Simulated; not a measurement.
# Quasi-harmonic thermodynamics of C (Diamond, Fd-3m), part 2 of 3

Aim: the lattice, expansion, heat capacity and bulk modulus of C (Diamond) as it warms.

Experimental results on record:
- volume expansion coefficient 3.5 1e-6/K and bulk modulus 442 GPa near room temperature (given in “High-Throughput Prediction of Finite-Temperature Properties using the Quasi-Harmonic Approximation”, 2016, arXiv:1603.06924)

DFT PBE, scalar-relativistic, plane waves, PAW (the session's first sound run).

So far. Step 2 (Probe on a coarse mesh): The start is under 1.8 GPa at this level and looks like an insulator or semiconductor on this mesh. Step 4 (Tight relaxation): The residual pressure is 4.7e-5 GPa, small enough for phonons.

## 5. A new level, relaxed again

The functional, the potentials or the cutoff change, so the crystal is relaxed again at the new setting.

This step: DFT PBE+D3(BJ), scalar-relativistic, plane waves, PAW.

File input.yaml:

```yaml
crystal:
  lattice:
    - [0.0, 1.7857964174, 1.7857964174]
    - [1.7857964174, 0.0, 1.7857964174]
    - [1.7857964174, 1.7857964174, 0.0]
  atoms:
    - { symbol: C, position: [0.0, 0.0, 0.0] }
    - { symbol: C, position: [0.25, 0.25, 0.25] }
kpoints:
  mp_grid: { grid: [12, 12, 12] }
hamiltonian:
  xc: pbe
  dispersion: d3bj
scf:
  occupations: { method: fixed }
output:
  forces: true
  stress: true
  eigenvalues: true
relax:
  adjacent_minimum: "off"
  f_tol: 0.001
  max_steps: 60
  cell: { stress_tol: 0.01 }
```

Command:

```sh
> dft run input.yaml --threads 4 --pin off --max-ram 8192MiB --backend cpu --events-out ev --progress --plain --runs-dir out
```

Numbers of over 12 decimals in the logs are rounded to 6 here.

What it wrote:

```text
[...]
Crystal: 2 atoms, lattice volume = 11.390 Å³
Basis set: ecut = 420 eV, 229 PW (Γ), exchange–correlation on 36×36×36 points (8 copies of the dense FFT grid, shifted against one another)
Bands: 8, of which v1, the nominal top of the filled ones, is band 4 counted from 1 (3 counted from 0)
Symmetry: 48 space group operations
[...]
k-points: 72 of 1728
[...]
SCF iter   1: F=—  HF=-501.996790 eV  |F-HF|=—  |Δ(HF+E_count)|=         —  Δρ=1.80e-3  dr2=1.12e-4  ethr=1.77e-3  ⟨swp⟩=3.9  Hψ=3430  notcnv=0  defer=112
[...]
SCF iter   6: F=-501.996851 eV  HF=-501.996851 eV  |F-HF|=4.01e-11  |Δ(HF+E_count)|=   1.04e-9  Δρ=1.17e-6  dr2=1.05e-10  ethr=6.34e-11  ⟨swp⟩=3.2  Hψ=2765  notcnv=0
SCF 1 converged in 6 iterations: F = -501.996851 eV  dr2 = 1.05e-10
[...]
relax step   1: F+E_penalty+E_count = -501.99685112 eV  Δ(F+E_penalty+E_count) = +0.000e0 eV  max|allowed force component| = 3.469e-17 eV/Å  Δτ_max = 0.0000 Å  P = -5.338 GPa  Ω = 11.390 Å³  (6 SCF iters, dr2 threshold 1.00e-7 eV, accepted)
Crystal: 2 atoms, lattice volume = 11.306 Å³
[...]
SCF iter   4: F=-501.999353 eV  HF=-501.999353 eV  |F-HF|=1.90e-10  |Δ(HF+E_count)|=   2.15e-7  Δρ=2.46e-6  dr2=4.23e-10  ethr=1.86e-9  ⟨swp⟩=3.1  Hψ=2655  notcnv=0
SCF 2 converged in 4 iterations: F = -501.999353 eV  dr2 = 4.23e-10
[...]
relax step   2: F+E_penalty+E_count = -501.99935308 eV  Δ(F+E_penalty+E_count) = -2.502e-3 eV  max|allowed force component| = 7.806e-17 eV/Å  Δτ_max = 0.0000 Å  P = -2.094 GPa  Ω = 11.306 Å³  energy of the carried Pulay correction = +5.490e-4 eV  (4 SCF iters, dr2 threshold 2.00e-7 eV, accepted)
Crystal: 2 atoms, lattice volume = 11.252 Å³
[...]
SCF iter   3: F=-502.000051 eV  HF=-502.000051 eV  |F-HF|=8.19e-8  |Δ(HF+E_count)|=   4.36e-6  Δρ=3.85e-5  dr2=6.22e-8  ethr=2.50e-9  ⟨swp⟩=5.0  Hψ=3590  notcnv=0
SCF 3 converged in 3 iterations: F = -502.000051 eV  dr2 = 6.22e-8
[...]
relax step   3: F+E_penalty+E_count = -502.00005124 eV  Δ(F+E_penalty+E_count) = -6.982e-4 eV  max|allowed force component| = 1.457e-16 eV/Å  Δτ_max = 0.0000 Å  P = +0.037 GPa  Ω = 11.252 Å³  energy of the carried Pulay correction = +9.012e-4 eV  (3 SCF iters, dr2 threshold 2.00e-7 eV, accepted)
[...]
relax step   4: F+E_penalty+E_count = -502.00004516 eV  Δ(F+E_penalty+E_count) = +6.081e-6 eV  max|allowed force component| = 9.252e-17 eV/Å  Δτ_max = 0.0000 Å  P = -0.005 GPa  Ω = 11.253 Å³  energy of the carried Pulay correction = +8.951e-4 eV  (3 SCF iters, dr2 threshold 3.50e-9 eV, accepted)
[...]
relax step   5: F+E_penalty+E_count = -501.99919490 eV  Δ(F+E_penalty+E_count) = +8.503e-4 eV  max|allowed force component| = 1.665e-16 eV/Å  Δτ_max = 0.0000 Å  P = -0.138 GPa  Ω = 11.253 Å³  stress off target by 1.38e-1 GPa  SCF on the basis re-selected at this cell (its energy is not comparable with the rows above)  (4 SCF iters)
[...]
relax step   6: F+E_penalty+E_count = -501.99921707 eV  Δ(F+E_penalty+E_count) = -2.217e-5 eV  max|allowed force component| = 1.342e-16 eV/Å  Δτ_max = 0.0000 Å  P = -0.010 GPa  Ω = 11.250 Å³  energy of the carried Pulay correction = +2.069e-5 eV  (3 SCF iters, dr2 threshold 4.74e-8 eV, accepted)
[...]
relax step   7: F+E_penalty+E_count = -501.99921878 eV  Δ(F+E_penalty+E_count) = -1.715e-6 eV  max|allowed force component| = 1.665e-16 eV/Å  Δτ_max = 0.0000 Å  P = -0.000 GPa  Ω = 11.250 Å³  energy of the carried Pulay correction = +2.239e-5 eV  (3 SCF iters, dr2 threshold 2.75e-10 eV, accepted)
[...]
SCF iter   4: F=-501.999200 eV  HF=-501.999200 eV  |F-HF|=2.27e-13  |Δ(HF+E_count)|=  1.71e-13  Δρ=6.73e-8  dr2=3.07e-13  ethr=1.00e-12  ⟨swp⟩=6.8  Hψ=2781  notcnv=0
SCF 8 converged in 4 iterations: F = -501.999200 eV  dr2 = 3.07e-13
relax step   8: F+E_penalty+E_count = -501.99919960 eV  Δ(F+E_penalty+E_count) = +1.918e-5 eV  max|allowed force component| = 1.758e-16 eV/Å  Δτ_max = 0.0000 Å  P = -0.001 GPa  Ω = 11.250 Å³  stress off target by 1.40e-3 GPa  SCF on the basis re-selected at this cell (its energy is not comparable with the rows above)  (4 SCF iters)
[...]
SCF converged after 4 iterations
Free energy (F): -501.999200 eV
[...]
Internal energy: -501.999200 eV  (E = F + TS)
E sigma→0 (E₀):  -501.999200 eV
Fermi energy:    13.466280 eV
[...]
--- Stress (GPa, compression-positive) ---
       -0.001397      -0.000000       0.000000
       -0.000000      -0.001397      -0.000000
       -0.000000      -0.000000      -0.001397
  P = ⅓ Tr σ = -0.0014 GPa (-0.014 kbar)
--- Band table (eV; the first three rows and the last of 72) ---
[...]
--- Relaxed structure (6 steps of the walk, 6 accepted, 2 SCFs on fresh bases) ---
[...]
cell:  # Å, volume = 11.2500 Å³
    - [0, 1.778445, 1.778445]
    - [1.778445, 0, 1.778445]
    - [1.778445, 1.778445, 0]
  atoms:
    - { symbol: C, position: [0, 0, 0] }
    - { symbol: C, position: [0.250000, 0.250000, 0.250000] }
```

Run time: 3.2 s. Hardware: 4 threads of Arm Neoverse N1, shared host; peak memory 0.25 GiB; 8.8 s of CPU time.

Step by step:

```
step  energy less that of the first step (eV)  largest force component (eV/Å)  pressure (GPa)  volume (Å³)
   1                                   0.0000                          0.0000           -5.34        11.39
   2                                  -0.0025                          0.0000           -2.09        11.31
   3                                  -0.0032                          0.0000            0.04        11.25
   4                                  -0.0032                          0.0000            0.00        11.25
  5*                                  -0.0023                          0.0000           -0.14        11.25
   6                                  -0.0024                          0.0000           -0.01        11.25
   7                                  -0.0024                          0.0000            0.00        11.25
  8*                                  -0.0023                          0.0000            0.00        11.25
```

Relaxation steps marked * repeat the geometry before them on a plane-wave basis chosen anew for their cell, so energy and pressure can jump there.

Forces are held to the 48 operations that the run works with; a distortion that breaks them can't arise in this run.

```
conventional cell, symmetrised  before  after  change
                         a (Å)   3.572  3.557  -0.4 %
                         b (Å)   3.572  3.557  -0.4 %
                         c (Å)   3.572  3.557  -0.4 %
              volume (Å³/atom)    5.70   5.62  -1.2 %
```

Final coordinates:

```
C
1.0
     0.00000    1.77844    1.77844
     1.77844    0.00000    1.77844
     1.77844    1.77844    0.00000
C
2
Direct
  0.00000 0.00000 0.00000
  0.25000 0.25000 0.25000
```

Numbers from this step:

- pressure: -0.001397 GPa
- gap on the k-mesh: 4.179 eV
- volume per atom: 5.625 Å³

The residual pressure is -0.0014 GPa, small enough for phonons.

## 6. The quasi-harmonic study

The study relaxes the crystal at several strains, solves the phonons on some of them and minimises the free energy at each temperature (static energy, vibrations, the electrons in a metal, and PV under a set pressure); the q-mesh sets how far the force constants reach.

input.yaml, the sections that differ from step 5:

```yaml
crystal:
  lattice:
    - [0.0, 1.7784446123, 1.7784446123]
    - [1.7784446123, 0.0, 1.7784446123]
    - [1.7784446123, 1.7784446123, 0.0]
  atoms:
    - { symbol: C, position: [0.0, 0.0, 0.0] }
    - { symbol: C, position: [0.25, 0.25, 0.25] }
output:
  eigenvalues: true
phonons:
  method: dfpt
  qmesh: [6, 6, 6]
  temperatures: { t_max: 1200.0, t_step: 50 }
  thermal_expansion: {}
# kpoints, hamiltonian, scf: as in step 5
# relax: removed
```

What it wrote:

```text
[...]
Crystal: 2 atoms, lattice volume = 11.250 Å³
Basis set: ecut = 487.2 eV, 283 PW (Γ), exchange–correlation on 40×40×40 points (8 copies of the dense FFT grid, shifted against one another)
Bands: 8, of which v1, the nominal top of the filled ones, is band 4 counted from 1 (3 counted from 0)
Symmetry: 48 space group operations
[...]
k-points: 72 of 1728
[...]
SCF iter   1: F=—  HF=-502.005419 eV  |F-HF|=—  |Δ(HF+E_count)|=         —  Δρ=1.76e-3  dr2=8.29e-5  ethr=1.77e-3  ⟨swp⟩=3.9  Hψ=3433  notcnv=0  defer=112
[...]
SCF iter   6: F=-502.005562 eV  HF=-502.005562 eV  |F-HF|=6.31e-12  |Δ(HF+E_count)|=  9.08e-10  Δρ=5.12e-7  dr2=1.53e-11  ethr=1.00e-12  ⟨swp⟩=5.6  Hψ=3457  notcnv=0
SCF 1 converged in 6 iterations: F = -502.005562 eV  dr2 = 1.53e-11
[...]
relax step   1: F+E_penalty+E_count = -502.00556158 eV  Δ(F+E_penalty+E_count) = +0.000e0 eV  max|allowed force component| = 3.701e-17 eV/Å  Δτ_max = 0.0000 Å  (6 SCF iters, accepted)
SCF converged after 6 iterations
Free energy (F): -502.005562 eV
[...]
Internal energy: -502.005562 eV  (E = F + TS)
E sigma→0 (E₀):  -502.005562 eV
Fermi energy:    13.463520 eV
[...]
--- Stress (GPa, compression-positive) ---
        0.052443       0.000000       0.000000
        0.000000       0.052443       0.000000
       -0.000000       0.000000       0.052443
  P = ⅓ Tr σ = 0.0524 GPa (0.524 kbar)
--- Band table (eV; the first three rows and the last of 72) ---
[...]
── thermal expansion: 3 new cells, 3 in all ──
thermal expansion: variable-cell relaxation of cell 1
thermal expansion: relaxation of cell 1
thermal expansion: relaxation of cell 2
thermal expansion: relaxation of cell 3
── thermal expansion: 2 new cells, 5 in all ──
thermal expansion: relaxation of cell 4
thermal expansion: lower-state search of cell 4
thermal expansion: phonons of cell 4
thermal expansion: relaxation of cell 5
thermal expansion: phonons of cell 5
── thermal expansion: 6 new cells, 11 in all ──
thermal expansion: relaxation of cell 6
thermal expansion: relaxation of cell 7
thermal expansion: relaxation of cell 8
thermal expansion: relaxation of cell 9
thermal expansion: relaxation of cell 10
thermal expansion: relaxation of cell 11
thermal expansion: phonons of cell 6
thermal expansion: phonons of cell 7
thermal expansion: phonons of cell 8
--- Relaxed structure (1 steps of the walk, 1 accepted, 0 SCFs on fresh bases) ---
  F+E_penalty+E_count = -502.00556158 eV   max|allowed force component| = 3.701e-17 eV/Å
  atoms:
    - { symbol: C, position: [0.0, 0.0, 0.0] }
    - { symbol: C, position: [0.25, 0.25, 0.25] }
--- Thermal expansion: 11 cells in 3 rounds, 0 GPa ---
  no lower state was reached at cell 4
  without vibrations: a 2.51520, b 2.51520, c 2.51520 Å, V 11.2513 Å³, B 442.26 GPa
  at 0 K: a 2.52476, b 2.52476, c 2.52476 Å, V 11.3801 Å³, B 431.22 GPa
  zero-point expansion: a +0.380, b +0.380, c +0.380, V +1.145 %
      T/K        a/Å        b/Å        c/Å       V/Å³ | expansion of a, b, c, V (1e-6/K)   | that of V in the mean from 25 °C | C_P, C_V (J/mol K of the cell) | B_T, B_S (GPa)
     0.00    2.52476    2.52476    2.52476    11.3801 |    0.00    0.00    0.00    0.00 |    0.90 |     0.000     0.000 |   431.22   431.22
   150.00    2.52478    2.52478    2.52478    11.3803 |    0.15    0.15    0.15    0.46 |    1.71 |     2.062     2.062 |   431.17   431.19
   298.15    2.52499    2.52499    2.52499    11.3832 |    1.12    1.12    1.12    3.35 |       - |    12.657    12.648 |   430.43   430.77
   400.00    2.52539    2.52539    2.52539    11.3886 |    1.98    1.98    1.98    5.95 |    4.67 |    20.943    20.901 |   429.24   430.10
   550.00    2.52635    2.52635    2.52635    11.4015 |    3.01    3.01    3.01    9.04 |    6.41 |    30.290    30.158 |   426.77   428.64
   700.00    2.52763    2.52763    2.52763    11.4189 |    3.70    3.70    3.70   11.11 |    7.81 |    36.349    36.097 |   423.85   426.80
   850.00    2.52913    2.52913    2.52913    11.4392 |    4.17    4.17    4.17   12.50 |    8.92 |    40.264    39.879 |   420.68   424.74
  1000.00    2.53077    2.53077    2.53077    11.4616 |    4.49    4.49    4.49   13.46 |    9.81 |    42.886    42.364 |   417.38   422.52
  1150.00    2.53252    2.53252    2.53252    11.4854 |    4.72    4.72    4.72   14.16 |   10.54 |    44.720    44.060 |   413.98   420.19
  1200.00    2.53312    2.53312    2.53312    11.4936 |    4.79    4.79    4.79   14.36 |   10.75 |    45.211    44.504 |   412.84   419.40
  the static fit leaves 0.002 meV an atom of the energies and, of the stresses, 0.002 GPa of each cell's largest along a strain (root mean squares over the cells), whose Pulay part it has at -0.060 GPa
  vibrations' free energy: its fit leaves 0.0000 meV an atom at the most
  the electrons' free energy at temperature is not in it: every band gap is over 1.24 eV
  free energies summed between the sampled wave vectors
  estimated error of the fitted expansion in any direction: up to 0.015e-6/K, at 1200 K (an estimate, not a bound: it was exceeded on models of known expansion)
  the energies and the vibrations are of d3bj (s6 = 1.0, s8 = 0.7875, a1 = 0.4289, a2_bohr = 4.4407) at the weights and the pressure of the crystal at rest
  by sums over the sampled wave vectors an expansion of the volume parts by up to 0.05e-6/K
  by a static energy of one degree less an expansion of the volume parts by up to 0.00e-6/K
  the FFT grids of the static calculations differ: 18 × 18 × 18, 20 × 20 × 20
  band gaps on the cells' k-points are 4.081 to 4.251 eV
```

It took 10 min on 4 threads; peak memory 0.79 GiB; 39 min of CPU time.

This step gave:

```yaml
pressure: 0.05244 GPa
gap_on_the_k_mesh: 4.182 eV
volume_expansion_coefficient_at_298_k: 3.353 1e-6/K
c_p_at_298_k: 6.329 J/mol-atom/K
entropy_at_298_k: 2.447 J/mol-atom/K
isothermal_bulk_modulus_at_298_k: 430.4 GPa
grueneisen_parameter_at_298_k: 0.7823
volume_at_298_k: 5.692 Å³/atom
principal_linear_expansion_coefficients_at_298_k: 1.118, 1.118, 1.118 1e-6/K
```

Strained cells of the study; zero-point energy where phonons were solved; the pressures are stresses at a fixed cutoff and can carry an offset from the finite basis. Expansion cells, by row:

| cell | \|a\| (Å) | \|b\| (Å) | \|c\| (Å) | V (Å³/atom) | E - E_lowest (meV/atom) | pressure, compression positive (GPa) | gap (eV) | zero-point energy (meV/atom) |
| --- | --- | --- | --- | --- | --- | --- | --- | --- |
| 1 | 2.515 | 2.515 | 2.515 | 5.625 | 0 | -0.009 | 4.182 | - |
| 2 | 2.535 | 2.535 | 2.535 | 5.761 | 4.334 | -10.13 | 4.127 | - |
| 3 | 2.495 | 2.495 | 2.495 | 5.492 | 4.541 | 11.04 | 4.237 | - |
| 4 | 2.515 | 2.515 | 2.515 | 5.627 | 0.001 | -0.132 | 4.181 | 181.3 |
| 5 | 2.528 | 2.528 | 2.528 | 5.711 | 1.759 | -6.563 | 4.147 | 178.6 |
| 6 | 2.524 | 2.524 | 2.524 | 5.682 | 0.761 | -4.382 | 4.159 | 179.5 |
| 7 | 2.532 | 2.532 | 2.532 | 5.738 | 2.995 | -8.483 | 4.137 | 177.8 |
| 8 | 2.54 | 2.54 | 2.54 | 5.794 | 6.675 | -12.44 | 4.114 | 176.1 |
| 9 | 2.49 | 2.49 | 2.49 | 5.461 | 6.995 | 13.84 | 4.251 | - |
| 10 | 2.503 | 2.503 | 2.503 | 5.543 | 1.713 | 6.666 | 4.216 | - |
| 11 | 2.553 | 2.553 | 2.553 | 5.88 | 14.83 | -18.09 | 4.081 | - |

(Part 2 of 3 ends here.)

[Logs are printed without paths, hosts, clocks, repeated set-up lines and the standing remarks that a program may print on its own settings, such as how far it seeks lower states.]

[Hosts, paths, dates, database ids (printed as entryN), source tags and the programs' standing remarks are cut or masked in the printed files.]

[A step with changed settings may run another functional than the one named; its input shows which.]
